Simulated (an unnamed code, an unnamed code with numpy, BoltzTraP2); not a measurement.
```cif
data_cro3
_symmetry_space_group_name_H-M 'Amm2'
_symmetry_Int_Tables_number 38
_cell_length_a 3.0572
_cell_length_b 7.1644
_cell_length_c 5.9968
_cell_angle_alpha 90.000
_cell_angle_beta 90.000
_cell_angle_gamma 90.000
_cell_volume 131.35
loop_
_atom_site_label
_atom_site_type_symbol
_atom_site_symmetry_multiplicity
_atom_site_Wyckoff_symbol
_atom_site_fract_x
_atom_site_fract_y
_atom_site_fract_z
_atom_site_occupancy
Cr1 Cr 2 a 0.00000 0.00000 0.85061 1
O1 O 2 b 0.50000 0.00000 0.99539 1
O2 O 4 d 0.00000 0.82419 0.69414 1
_calc_subject 'What limits the mobility in CrO3'
_calc_method 'DFT PBEsol, scalar-relativistic, plane waves, PAW'
_calc_program 'unnamed code and the unnamed code with numpy post-processing'
_calc_settings_of_one_run 'cutoff 420 eV, 10×6×6 k-mesh, fixed occupations'
_calc_cost '3 runs, 2.3 min in all on 2 threads of Intel Xeon 6975P-C (Granite Rapids), shared host (the runs of this entry)'
_calc_notes 'The continuum model cannot tell whether a carrier traps itself on a few atoms, as holes do in many halides and oxides. Two models stand side by side: the polaron model dresses the carrier and counts polar modes alone, while the relaxation-time model keeps the bare mass and adds acoustic and impurity scattering, so their mobilities need not agree. Hellwarth’s formula also reads low where kT is well under the phonon energy, by about 3kT/2ħω. These are closed-form models on parabolic, isotropic bands, good for trends. They leave out intervalley, optical deformation and piezoelectric scattering, so where polar coupling is weak the mobilities can be several times too high, for holes up to ten times. Semilocal functionals usually give gaps that are too small, and light masses that are too light along with them.'
_calc_electron_polaron 'α = 1.45, binding 161 meV, Hellwarth mobility (polar modes) 45.5 cm²/Vs at 300 K'
_calc_hole_polaron 'α = 1.97, binding 221 meV, Hellwarth mobility (polar modes) 13.3 cm²/Vs at 300 K'
_calc_electron_mobility_model_300_k_1e17_cm_minus3 '140 cm²/Vs'
_calc_hole_mobility_model_300_k_1e17_cm_minus3 '41.9 cm²/Vs'
_calc_froehlich_estimate_of_the_gap_shift '-371 meV, zero-point, weak-coupling estimate'
```

[Launcher and loader lines and one remark on files are left out of these logs.]

[Logs are printed without paths, hosts, clocks, repeated set-up lines and the standing remarks that a program may print on its own settings, such as how far it seeks lower states.]

[Hosts, paths, dates, database ids (printed as entryN), source tags and the programs' standing remarks are cut or masked in the printed files.]
